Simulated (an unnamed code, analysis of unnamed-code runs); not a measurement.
# Charge state +2 of Fe_Li in LiCl (Fm-3m)

How does the lattice of LiCl (Fm-3m) respond to Fe_Li at charge +2, and which states lie at the filling edge? The model is a cell of 64 host atoms with 1 Li taken out and 1 Fe put in.

Program: the unnamed code. Level of theory: plane-wave PAW DFT, LDA; relaxation and single points of a defect supercell at fixed charge in a uniform background. Results are calculated unless marked as measured.

**1. Set-up**

The cell holds 64 atoms: 31 Li, 32 Cl and 1 Fe. Its edges and angles: a = 9.929 Å, b = 9.929 Å, c = 9.929 Å, α = 90.0°, β = 90.0°, γ = 90.0°. It derives from LiCl (space group Fm-3m). Nearest the centre at fractional (0.500, 0.500, 0.500): Fe57 at 0.00 Å, Cl61 at 2.48 Å, Cl31 at 2.48 Å, Cl53 at 2.48 Å, Cl46 at 2.48 Å, Cl62 at 2.48 Å, Cl63 at 2.48 Å, Li12 at 3.51 Å. The cell carries charge +2.

The host's dielectric constants go in as inputs: 3.15 for the electrons alone, 9.36 with the ions, computed on the host (DFPT, PBEsol, on the LDA cell), and a cell off the functional's own equilibrium shifts the ionic part.

The cell's shortest repeat is 9.9 Å.

The total moment is held at 3 μB.

**2. Relaxing the atoms, LDA**

Each atom starts 0.05 Å or so off its site in a random direction: a symmetric start keeps its symmetry, and would miss off-centre moves and Jahn–Teller distortions. Forces are taken at the zone centre alone. The cell holds 2 electrons fewer than the neutral one, with a uniform background that keeps it neutral on the whole. The moment is locked at 3 μB to get this spin state; other moments, where tried, are runs of their own.

Contents of qp2_M3.relax_smeared/input.yaml:

```yaml
crystal:
  lattice:
    - [9.92897872, 0.0, 0.0]
    - [0.0, 9.92897872, 0.0]
    - [0.0, 0.0, 9.92897872]
  atoms:
    - { symbol: Li, position: [0.0, 0.0, 0.0] }
    - { symbol: Li, position: [0.0, 0.25, 0.25] }
    - { symbol: Li, position: [0.25, 0.0, 0.25] }
    - { symbol: Li, position: [0.25, 0.25, 0.0] }
    - { symbol: Cl, position: [0.0, 0.0, 0.25] }
    - { symbol: Cl, position: [0.0, 0.25, 0.0] }
    - { symbol: Cl, position: [0.25, 0.0, 0.0] }
    - { symbol: Cl, position: [0.25, 0.25, 0.25] }
    - { symbol: Li, position: [0.0, 0.0, 0.5] }
    - { symbol: Li, position: [0.0, 0.25, 0.75] }
    - { symbol: Li, position: [0.25, 0.0, 0.75] }
    - { symbol: Li, position: [0.25, 0.25, 0.5] }
    - { symbol: Cl, position: [0.0, 0.0, 0.75] }
    - { symbol: Cl, position: [0.0, 0.25, 0.5] }
    - { symbol: Cl, position: [0.25, 0.0, 0.5] }
    - { symbol: Cl, position: [0.25, 0.25, 0.75] }
    - { symbol: Li, position: [0.0, 0.5, 0.0] }
    - { symbol: Li, position: [0.0, 0.75, 0.25] }
    - { symbol: Li, position: [0.25, 0.5, 0.25] }
    - { symbol: Li, position: [0.25, 0.75, 0.0] }
    - { symbol: Cl, position: [0.0, 0.5, 0.25] }
    - { symbol: Cl, position: [0.0, 0.75, 0.0] }
    - { symbol: Cl, position: [0.25, 0.5, 0.0] }
    - { symbol: Cl, position: [0.25, 0.75, 0.25] }
    - { symbol: Li, position: [0.0, 0.5, 0.5] }
    - { symbol: Li, position: [0.0, 0.75, 0.75] }
    - { symbol: Li, position: [0.25, 0.5, 0.75] }
    - { symbol: Li, position: [0.25, 0.75, 0.5] }
    - { symbol: Cl, position: [0.0, 0.5, 0.75] }
    - { symbol: Cl, position: [0.0, 0.75, 0.5] }
    - { symbol: Cl, position: [0.25, 0.5, 0.5] }
    - { symbol: Cl, position: [0.25, 0.75, 0.75] }
    - { symbol: Li, position: [0.5, 0.0, 0.0] }
    - { symbol: Li, position: [0.5, 0.25, 0.25] }
    - { symbol: Li, position: [0.75, 0.0, 0.25] }
    - { symbol: Li, position: [0.75, 0.25, 0.0] }
    - { symbol: Cl, position: [0.5, 0.0, 0.25] }
    - { symbol: Cl, position: [0.5, 0.25, 0.0] }
    - { symbol: Cl, position: [0.75, 0.0, 0.0] }
    - { symbol: Cl, position: [0.75, 0.25, 0.25] }
    - { symbol: Li, position: [0.5, 0.0, 0.5] }
    - { symbol: Li, position: [0.5, 0.25, 0.75] }
    - { symbol: Li, position: [0.75, 0.0, 0.75] }
    - { symbol: Li, position: [0.75, 0.25, 0.5] }
    - { symbol: Cl, position: [0.5, 0.0, 0.75] }
    - { symbol: Cl, position: [0.5, 0.25, 0.5] }
    - { symbol: Cl, position: [0.75, 0.0, 0.5] }
    - { symbol: Cl, position: [0.75, 0.25, 0.75] }
    - { symbol: Li, position: [0.5, 0.5, 0.0] }
    - { symbol: Li, position: [0.5, 0.75, 0.25] }
    - { symbol: Li, position: [0.75, 0.5, 0.25] }
    - { symbol: Li, position: [0.75, 0.75, 0.0] }
    - { symbol: Cl, position: [0.5, 0.5, 0.25] }
    - { symbol: Cl, position: [0.5, 0.75, 0.0] }
    - { symbol: Cl, position: [0.75, 0.5, 0.0] }
    - { symbol: Cl, position: [0.75, 0.75, 0.25] }
    - { symbol: Fe, position: [0.5, 0.5, 0.5], spin: 3.0 }
    - { symbol: Li, position: [0.5, 0.75, 0.75] }
    - { symbol: Li, position: [0.75, 0.5, 0.75] }
    - { symbol: Li, position: [0.75, 0.75, 0.5] }
    - { symbol: Cl, position: [0.5, 0.5, 0.75] }
    - { symbol: Cl, position: [0.5, 0.75, 0.5] }
    - { symbol: Cl, position: [0.75, 0.5, 0.5] }
    - { symbol: Cl, position: [0.75, 0.75, 0.75] }
  host:
    repeats: [2, 2, 2]
    atoms:
      - { symbol: Li, position: [0.0, 0.0, 0.0] }
      - { symbol: Li, position: [0.0, 0.5, 0.5] }
      # ... 6 more atoms of the perfect host
total_charge: 2
basis:
  ecutwfc: 420
  xc_grid: 2
hamiltonian:
  xc: lda
kpoints:
  mp_grid: { grid: [1, 1, 1] }
magnetization:
  spin_polarized: true
  initial_magnetization: 3
  spin_locking: { lock_magnetization: hard }
scf:
  occupations: { method: fermi_dirac, width: 0.01 }
  max_iter: 80
output:
  forces: true
  charged_corrections:
    epsilon: 3.15
    static_epsilon: 9.36
    defect_position: [0.5, 0.5, 0.5]
relax:
  f_tol: 0.01
  max_steps: 80
  random_displacement: { amplitude: 0.05, seed: 7030 }
checkpoint:
  write: "../qp2_M3.relax_smeared.run"
  compress: false
  write_wavefunctions: true
  write_every: 100000
```

Started as:

```bash
$ dft run input.yaml --threads 4 --pin off --max-ram 7536MiB --backend cpu --events-out ev --progress --plain --runs-dir out
```

Numbers of over 12 decimals in the logs are rounded to 6 here.

The program printed:

```text
[... repeated set-up lines and file paths are left out, and long positions are rounded to six places ...]
Engine: dft, aarch64-unknown-linux-gnu
Pseudopotentials: kind: paw
Pseudopotential: Li, paw, valence charge 3, recommended cutoff 420 eV (normal), Li.paw
Pseudopotential: Cl, paw, valence charge 7, recommended cutoff 420 eV (normal), Cl.paw
Pseudopotential: Fe, paw, valence charge 16, recommended cutoff 420 eV (normal), Fe.paw
Functional definition: SPW92
  exchange = slater_x
  correlation = pw_c
Crystal: 64 atoms, lattice volume = 978.845 Å³
Basis set: ecut = 420 eV, 19213 PW (Γ), exchange–correlation on 144×144×144 points (8 copies of the dense FFT grid, shifted against one another)
Bands: 231, of which v1, the nominal top of the filled ones, is band 166 counted from 1 (165 counted from 0)
Symmetry: 1 space group operations
k-points: 1
Non-local potential: Li, projectors of the file, l = 0: 3, l = 1: 2, l = 2: 1
Non-local potential: Cl, projectors of the file, l = 0: 2, l = 1: 2, l = 2: 2
Non-local potential: Fe, projectors of the file, l = 0: 3, l = 1: 2, l = 2: 3, l = 3: 1
PAW form: soft (Blöchl's): semilocal exchange-correlation on the pseudo side does not see the compensation charge
PAW frozen core: Cl, regenerated for the run's functional, and the local potential with it (the file was generated under x = pbe(κ = 0.804, μ = 0.219515), c = pbe(β = 0.066725))
PAW frozen core: Fe, regenerated for the run's functional, and the local potential with it (the file was generated under x = pbe(κ = 0.804, μ = 0.219515), c = pbe(β = 0.066725))
PAW one-centre angular grid: Li, 110 points (default); XC on 64 Gauss nodes
PAW one-centre angular grid: Cl, 110 points (default); XC on 64 Gauss nodes
PAW one-centre angular grid: Fe, 590 points (default); XC on 64 Gauss nodes
Initial density: superposition of atomic densities (chi_scale 0.1, normalization cell, long waves kept (reshape's long-wave potential 0.24 eV rms))
Starting moments: Σ|m| = 3 μB on 1 of 64 sites
Initial wavefunctions: pseudopotential atomic-orbital guess
Functional: x = slater, c = lda
SCF iter   1: F=—  HF=-44209.357273 eV  |F-HF|=—  |Δ(HF+E_count)|=         —  Δρ=5.53e-2 (↑3.96e-2 ↓5.53e-2)  dr2=9.55e1  dr2_m=7.92e-1  M=3.000 μB ∫|m|=3.002 μB  β_m=0.30  ethr=3.10e-3  ⟨swp⟩=7.0  Hψ=2088  notcnv=0  defer=106
preconditioner: auto → Kerker (q_TF=auto, 2.277 Å⁻¹)  [metal: Δε(μ)=0.010 eV  Ē_g=12.633 eV  σ=0.010 eV  W_gap=0.24  n_scr=178 (ndim 8)  ℏωp=19.2 eV  f_vac=0.000  D(μ)=174.02/eV (n_scr^D=2968)]
spin=Collinear: Kerker preconditioning applied to the charge; magnetization (m = ρ↑ − ρ↓) channel mixes plain (no charge-response kernel on spin).
SCF iter   2: F=—  HF=-44206.676995 eV  |F-HF|=—  |Δ(HF+E_count)|=    2.68e0  Δρ=1.37e-2 (↑1.37e-2 ↓1.37e-2)  dr2=6.59e0  dr2_m=2.39e-1  M=3.000 μB ∫|m|=3.325 μB  β_m=0.31  ethr=3.10e-3  ⟨swp⟩=3.5  Hψ=999  notcnv=0  defer=114
SCF iter   3: F=—  HF=-44205.400221 eV  |F-HF|=—  |Δ(HF+E_count)|=    1.28e0  Δρ=1.06e-2 (↑1.01e-2 ↓1.06e-2)  dr2=3.66e0  dr2_m=1.60e-1  M=3.000 μB ∫|m|=3.351 μB  β_m=0.65  ethr=1.99e-3  ⟨swp⟩=2.0  Hψ=649  notcnv=0  defer=114
SCF iter   4: F=—  HF=-44204.460285 eV  |F-HF|=—  |Δ(HF+E_count)|=   9.40e-1  Δρ=7.00e-3 (↑5.09e-3 ↓7.00e-3)  dr2=1.50e0  dr2_m=4.57e-2  M=3.000 μB ∫|m|=3.378 μB  β_m=0.82  ethr=1.11e-3  ⟨swp⟩=3.5  Hψ=855  notcnv=0  defer=114
SCF iter   5: F=—  HF=-44204.481215 eV  |F-HF|=—  |Δ(HF+E_count)|=   2.09e-2  Δρ=2.57e-3 (↑1.51e-3 ↓2.57e-3)  dr2=2.48e-1  dr2_m=2.50e-2  M=3.000 μB ∫|m|=3.414 μB  β_m=0.74  ethr=4.52e-4  ⟨swp⟩=3.0  Hψ=883  notcnv=0  defer=114
SCF iter   6: F=—  HF=-44204.580540 eV  |F-HF|=—  |Δ(HF+E_count)|=         —  Δρ=1.05e-2 (↑1.05e-2 ↓7.13e-3)  dr2=3.72e-1  dr2_m=6.50e-1  M=3.000 μB ∫|m|=4.372 μB  β_m=1.00  ethr=7.51e-5  ⟨swp⟩=3.0  Hψ=526  notcnv=0  defer=114  κ⁻¹=9.3e-5(r=4)
SCF iter   7: F=—  HF=-44204.898660 eV  |F-HF|=—  |Δ(HF+E_count)|=         —  Δρ=1.29e-2 (↑1.29e-2 ↓8.12e-3)  dr2=3.56e0  dr2_m=1.34e-1  M=3.000 μB ∫|m|=4.768 μB  β_m=0.74  ethr=1.51e-5  ⟨swp⟩=4.5  Hψ=1329  notcnv=0  defer=114
Mixer restart at iter 7: flushing history
SCF iter   8: F=—  HF=-44206.389162 eV  |F-HF|=—  |Δ(HF+E_count)|=    1.49e0  Δρ=2.92e-2 (↑2.92e-2 ↓9.91e-3)  dr2=1.26e1  dr2_m=1.07e0  M=3.000 μB ∫|m|=3.373 μB  β_m=0.48  ethr=1.51e-5  ⟨swp⟩=5.5  Hψ=1239  notcnv=0  defer=114  recentre
SCF iter   9: F=—  HF=-44204.624343 eV  |F-HF|=—  |Δ(HF+E_count)|=    1.76e0  Δρ=8.63e-3 (↑8.63e-3 ↓4.53e-3)  dr2=6.82e-1  dr2_m=3.39e-1  M=3.000 μB ∫|m|=3.481 μB  β_m=0.55  ethr=1.51e-5  ⟨swp⟩=5.0  Hψ=1300  notcnv=0  defer=114
SCF iter  10: F=—  HF=-44204.522035 eV  |F-HF|=—  |Δ(HF+E_count)|=   1.02e-1  Δρ=6.56e-3 (↑6.56e-3 ↓2.85e-3)  dr2=3.61e-1  dr2_m=1.63e-1  M=3.000 μB ∫|m|=3.504 μB  β_m=0.78  ethr=1.51e-5  ⟨swp⟩=3.0  Hψ=893  notcnv=0  defer=114
SCF iter  11: F=—  HF=-44204.499970 eV  |F-HF|=—  |Δ(HF+E_count)|=   2.21e-2  Δρ=4.87e-3 (↑4.87e-3 ↓2.37e-3)  dr2=1.78e-1  dr2_m=1.07e-1  M=3.000 μB ∫|m|=4.247 μB  β_m=0.63  ethr=1.51e-5  ⟨swp⟩=3.0  Hψ=892  notcnv=0  defer=114
SCF iter  12: F=—  HF=-44204.486166 eV  |F-HF|=—  |Δ(HF+E_count)|=   1.38e-2  Δρ=7.60e-4 (↑7.60e-4 ↓5.59e-4)  dr2=9.69e-3  dr2_m=2.32e-3  M=3.000 μB ∫|m|=3.782 μB  β_m=0.64  ethr=1.51e-5  ⟨swp⟩=2.0  Hψ=479  notcnv=0  defer=114
SCF iter  13: F=—  HF=-44204.485915 eV  |F-HF|=—  |Δ(HF+E_count)|=   2.51e-4  Δρ=4.17e-4 (↑3.75e-4 ↓4.17e-4)  dr2=2.80e-3  dr2_m=7.93e-4  M=3.000 μB ∫|m|=3.825 μB  β_m=0.82  ethr=2.93e-6  ⟨swp⟩=2.0  Hψ=465  notcnv=0  defer=114
SCF iter  14: F=—  HF=-44204.487814 eV  |F-HF|=—  |Δ(HF+E_count)|=   1.90e-3  Δρ=1.58e-3 (↑1.58e-3 ↓7.40e-4)  dr2=2.40e-2  dr2_m=1.04e-2  M=3.000 μB ∫|m|=3.737 μB  β_m=0.71  ethr=8.45e-7  ⟨swp⟩=2.0  Hψ=805  notcnv=0  defer=114  recentre
SCF iter  15: F=—  HF=-44204.485877 eV  |F-HF|=—  |Δ(HF+E_count)|=   1.94e-3  Δρ=1.42e-4 (↑1.42e-4 ↓9.46e-5)  dr2=1.34e-4  dr2_m=1.04e-4  M=3.000 μB ∫|m|=3.865 μB  β_m=0.64  ethr=8.45e-7  ⟨swp⟩=1.5  Hψ=556  notcnv=0  defer=114
SCF iter  16: F=—  HF=-44204.485978 eV  |F-HF|=—  |Δ(HF+E_count)|=   1.01e-4  Δρ=3.95e-4 (↑3.95e-4 ↓1.85e-4)  dr2=1.16e-3  dr2_m=6.79e-4  M=3.000 μB ∫|m|=3.895 μB  β_m=0.64  ethr=4.03e-8  ⟨swp⟩=2.0  Hψ=740  notcnv=0  defer=114
SCF iter  17: F=—  HF=-44204.485888 eV  |F-HF|=—  |Δ(HF+E_count)|=   9.00e-5  Δρ=4.37e-5 (↑4.37e-5 ↓3.13e-5)  dr2=2.28e-5  dr2_m=9.27e-6  M=3.000 μB ∫|m|=3.863 μB  β_m=0.70  ethr=4.03e-8  ⟨swp⟩=2.0  Hψ=631  notcnv=0  defer=114
[...]
relax step   2: F+E_penalty+E_count = -44205.47806098 eV  Δ(F+E_penalty+E_count) = -9.922e-1 eV  max|allowed force component| = 8.480e-1 eV/Å  Δτ_max = 0.1227 Å  (7 SCF iters, dr2 threshold 7.71e-5 eV, accepted)
relax step   3: F+E_penalty+E_count = -44205.59815386 eV  Δ(F+E_penalty+E_count) = -1.201e-1 eV  max|allowed force component| = 1.182e0 eV/Å  Δτ_max = 0.1954 Å  (8 SCF iters, dr2 threshold 4.49e-5 eV, accepted)
relax step   4: F+E_penalty+E_count = -44205.85807319 eV  Δ(F+E_penalty+E_count) = -2.599e-1 eV  max|allowed force component| = 1.228e-1 eV/Å  Δτ_max = 0.0847 Å  (7 SCF iters, dr2 threshold 1.00e-4 eV, accepted)
relax step   5: F+E_penalty+E_count = -44205.82699905 eV  Δ(F+E_penalty+E_count) = +3.107e-2 eV  max|allowed force component| = 2.823e-1 eV/Å  Δτ_max = 0.1135 Å  (8 SCF iters, dr2 threshold 9.43e-7 eV, rejected (line search))
relax step   6: F+E_penalty+E_count = -44205.87030798 eV  Δ(F+E_penalty+E_count) = -1.223e-2 eV  max|allowed force component| = 1.537e-2 eV/Å  Δτ_max = 0.0316 Å  (9 SCF iters, accepted)
relax step   7: F+E_penalty+E_count = -44205.87068456 eV  Δ(F+E_penalty+E_count) = -3.766e-4 eV  max|allowed force component| = 2.266e-2 eV/Å  Δτ_max = 0.0077 Å  (9 SCF iters, accepted)
SCF iter   1: F=—  HF=-44205.870292 eV  |F-HF|=—  |Δ(HF+E_count)|=         —  Δρ=7.22e-5 (↑6.46e-5 ↓7.22e-5)  dr2=1.75e-4  dr2_m=5.28e-6  M=3.000 μB ∫|m|=3.218 μB  β_m=0.65  ethr=9.39e-7  ⟨swp⟩=5.0  Hψ=1032  notcnv=0  defer=114
SCF iter   2: F=—  HF=-44205.871208 eV  |F-HF|=—  |Δ(HF+E_count)|=   9.17e-4  Δρ=2.58e-5 (↑2.29e-5 ↓2.58e-5)  dr2=1.59e-5  dr2_m=7.09e-7  M=3.000 μB ∫|m|=3.218 μB  β_m=0.58  ethr=5.28e-8  ⟨swp⟩=2.0  Hψ=729  notcnv=0  defer=114
SCF iter   3: F=—  HF=-44205.871206 eV  |F-HF|=—  |Δ(HF+E_count)|=   1.99e-6  Δρ=8.16e-6 (↑7.99e-6 ↓8.16e-6)  dr2=2.21e-6  dr2_m=6.92e-8  M=3.000 μB ∫|m|=3.218 μB  β_m=0.73  ethr=4.80e-9  ⟨swp⟩=2.0  Hψ=790  notcnv=0  defer=114
SCF iter   4: F=—  HF=-44205.871206 eV  |F-HF|=—  |Δ(HF+E_count)|=   2.10e-7  Δρ=4.34e-6 (↑4.34e-6 ↓3.66e-6)  dr2=4.77e-7  dr2_m=4.67e-9  M=3.000 μB ∫|m|=3.218 μB  β_m=0.64  ethr=6.67e-10  ⟨swp⟩=2.0  Hψ=795  notcnv=0  defer=114
SCF iter   5: F=—  HF=-44205.871206 eV  |F-HF|=—  |Δ(HF+E_count)|=   4.22e-8  Δρ=1.55e-6 (↑1.55e-6 ↓1.20e-6)  dr2=2.89e-8  dr2_m=6.13e-9  M=3.000 μB ∫|m|=3.218 μB  β_m=0.72  ethr=1.44e-10  ⟨swp⟩=2.0  Hψ=795  notcnv=0  defer=114
SCF iter   6: F=-44205.871206 eV  HF=-44205.871206 eV  |F-HF|=5.03e-8  |Δ(HF+E_count)|=   1.51e-8  Δρ=1.83e-6 (↑5.04e-7 ↓1.83e-6)  dr2=5.57e-8  dr2_m=5.74e-9  M=3.000 μB ∫|m|=3.218 μB  ethr=8.72e-12  ⟨swp⟩=1.0  Hψ=1265  notcnv=0
SCF 8 converged in 6 iterations: F = -44205.871206 eV  dr2 = 5.57e-8
relax step   8: F+E_penalty+E_count = -44205.87120592 eV  Δ(F+E_penalty+E_count) = -5.214e-4 eV  max|allowed force component| = 6.469e-3 eV/Å  Δτ_max = 0.0040 Å  (6 SCF iters, accepted)
NSCF: frozen V_eff on 1 k-points
the band table was solved once a step of the walk had ended and its energy, with any forces and stress, was formed, with the checks that follow a solve (2281 applications of the Hamiltonian). They found nothing against the state; [...]
SCF converged after 6 iterations
Stability checked in part: among states of this total moment the steps that led to this state did not find it unstable. No probe was made; neither looks for a lower state of another moment (fixed_total_moment; see scf.lower_state_search)
Magnetization: 3.0000 μB (167.0000 up, 164.0000 down)
Absolute magnetization: 3.2162 μB (∫|ρ↑−ρ↓|, with the PAW one-centre terms)
Spin contamination: 0.0403 ħ² per cell (⟨S²⟩ above its minimum at these occupations)
Per-site moments (μB) at R_I (Å): [(-4.25972428200895e-6, 1.030850), (3.248440641896706e-5, 1.013340), (1.2368275547721031e-5, 1.014400), [... 61 left out ...]
Free energy (F): -44205.871206 eV
Harris-Foulkes:  -44205.871206 eV  (|F-HF|=5.03e-8)
Internal energy: -44205.870541 eV  (E = F + TS)
E sigma→0 (E₀):  -44205.870873 eV
Entropy (-TS):   -0.000665 eV (-0.010 meV/atom)
Fermi energy:    3.682953 (↑ 3.564343, ↓ 3.682953) eV
--- Per-component energies (eV) ---
  E_band       = -3395.014950
  E_kinetic    = 6202.762541
  E_local      = -14232.179841  (includes V_loc(G=0)·N_el)
  E_nonlocal   = 170.887857
  E_hartree    = 4772.157021
  E_xc         = -3846.216497
  E_vxc        = -4481.465316  (∫ρ·V_xc dr)
  E_paw        = -21890.386981  (= ΣΔE_a)
  E_vpaw       = -599.357289  (= ΣTr[D̂ρ^β])
  E_aug_tail   = 0.004436  (compensation charges beyond the density's cutoff)
  E_ewald      = -15389.396347
  E_core_change = 6.497271  (= ΣΔE_core)
  E_smearing   = -0.000665  (= −TS)
  E_closure    = -0.000000  (closes the sum)
  E_deformation_potential = 25.432217  (in the stress; not in F)
  Σ components = -44205.871206   (vs F -44205.871206, Δ=0.00e0)
--- Forces (eV/Å), atoms counted from 1 ---
  atom   1  Li     0.00068859    -0.00071605     0.00015579
  atom   2  Li    -0.00182221    -0.00045907     0.00048188
  [... 9 atoms left out ...]
  atom  12  Li    -0.00231182    -0.00010936     0.00037880
  [... 6 atoms left out ...]
  atom  19  Li    -0.00000135    -0.00047311     0.00064563
  [... 11 atoms left out ...]
  atom  31  Cl    -0.00271491     0.00063839     0.00033591
  [... 2 atoms left out ...]
  atom  34  Li    -0.00196997     0.00031492    -0.00157817
  [... 11 atoms left out ...]
  atom  46  Cl     0.00144809     0.00634936     0.00115951
  [... 6 atoms left out ...]
  atom  53  Cl     0.00071818     0.00024946     0.00125474
  [... 3 atoms left out ...]
  atom  57  Fe     0.00142445     0.00046636    -0.00371633
  [... 3 atoms left out ...]
  atom  61  Cl    -0.00006825     0.00061996     0.00335677
  atom  62  Cl     0.00008051    -0.00646858     0.00126436
  atom  63  Cl     0.00072963    -0.00018299     0.00008895
  [... 1 atom left out ...]
  max |Σ_I F_I| component: 2.06e-5 eV/Å
--- Charged-cell corrections in eV (Makov–Payne, q = +2.000 e, ε = 9.360) ---
  F (periodic)     = -44205.871206  (uncorrected; the corrections below are reported, never added to it)
  E_corr1          = +0.879238  (monopole, q²α_M/2εL)
  F Makov-Payne    = -44204.991968  (F + E_corr1; no measured alignment; for a localised charge, not one spread in a band: unchecked)
  no potential alignment in this run, which stands beside a crystal: run the host's input off dft write-host-input, and read the two finished runs by dft place-levels (neither reads a slab, a wire or a sheet, whose cell leaves a vacuum)
--- Band table (eV) ---
  k-point 0 ↑: bands = ["-84.7679", "-51.7918", "-50.8771", "-50.8769", [... 223 left out ...] "12.5717", "12.5720", "12.5948", "12.6369"]
  k-point 0 ↓: bands = ["-81.9354", "-48.5443", "-48.5437", "-48.2286", [... 223 left out ...] "12.5878", "12.5880", "12.5980", "12.6420"]
--- Relaxed structure (8 steps of the walk, 7 accepted, 0 SCFs on fresh bases) ---
  F+E_penalty+E_count = -44205.87120592 eV   max|allowed force component| = 6.469e-3 eV/Å
  atoms:
    - { symbol: Li, position: [-0.000719, 0.000753, -0.000582] }
    - { symbol: Li, position: [-0.000474, 0.248080, 0.247295] }
    [... 9 atoms left out ...]
    - { symbol: Li, position: [0.242857, 0.239021, 0.499389] }
    [... 6 atoms left out ...]
    - { symbol: Li, position: [0.239844, 0.500740, 0.239930] }
    [... 11 atoms left out ...]
    - { symbol: Cl, position: [0.273808, 0.500686, 0.499436] }
    [... 2 atoms left out ...]
    - { symbol: Li, position: [0.499508, 0.238997, 0.242900] }
    [... 11 atoms left out ...]
    - { symbol: Cl, position: [0.499309, 0.256054, 0.499376] }
    [... 6 atoms left out ...]
    - { symbol: Cl, position: [0.499310, 0.500699, 0.273829] }
    [... 3 atoms left out ...]
    - { symbol: Fe, position: [0.499325, 0.500685, 0.499438] }
    [... 3 atoms left out ...]
    - { symbol: Cl, position: [0.499342, 0.500668, 0.724937] }
    - { symbol: Cl, position: [0.499342, 0.745321, 0.499393] }
    - { symbol: Cl, position: [0.724880, 0.500689, 0.499425] }
    [... 1 atom left out ...]
```

Elapsed: 90 s, on 4 threads of Arm Neoverse V2, shared host; peak memory 1.5 GiB.

Step by step:

```csv
step,energy less that of the first step (eV),largest force component (eV/Å)
1,0.0000,1.1103
2,-0.9922,0.8480
3,-1.1123,1.1822
4,-1.3722,0.1228
5,-1.3411,0.2823
6,-1.3844,0.0154
7,-1.3848,0.0227
8,-1.3853,0.0065
```

Relaxation step 5 was tried and not accepted.

The atoms that moved most (Å, from the sites as typed, ahead of the random displacement, the mean shift of all atoms taken out):

```csv
atom,dx,dy,dz,length
Cl61,0.000,0.000,-0.243,0.243
Cl63,-0.243,0.000,0.000,0.243
Cl31,0.243,0.000,0.000,0.243
Cl53,0.000,0.000,0.242,0.242
Li58,0.000,0.117,0.067,0.134
Li51,0.095,0.001,-0.095,0.134
Li60,0.066,0.116,0.000,0.134
Li44,0.066,-0.116,-0.001,0.134
```

The largest force component ends at 0.0065 eV/Å, within the tolerance of 0.01 eV/Å. The energy fell by 1.39 eV, counted from the randomly displaced start.

Neighbours of Fe57 at the end:

```csv
atom,distance (Å)
Cl61,2.239
Cl31,2.239
Cl63,2.240
Cl53,2.240
Cl46,2.429
Cl62,2.429
Li12,3.638
Li50,3.638
Li34,3.639
Li42,3.639
Li28,3.639
Li44,3.639
Li60,3.640
Li58,3.640
Li27,3.643
Li59,3.643
```

(Continued in part 2 of 2.)

[Logs are printed without paths, hosts, clocks, repeated set-up lines and the standing remarks that a program may print on its own settings, such as how far it seeks lower states.]

[Hosts, paths, dates, database ids (printed as entryN), source tags and the programs' standing remarks are cut or masked in the printed files.]

[A defect's name tells the site on which it was built; relaxed atoms can leave that site.]

[For some hosts the program warned that the k-mesh of the response run may be too coarse for force constants and the static dielectric constant; such warnings are not shown here.]
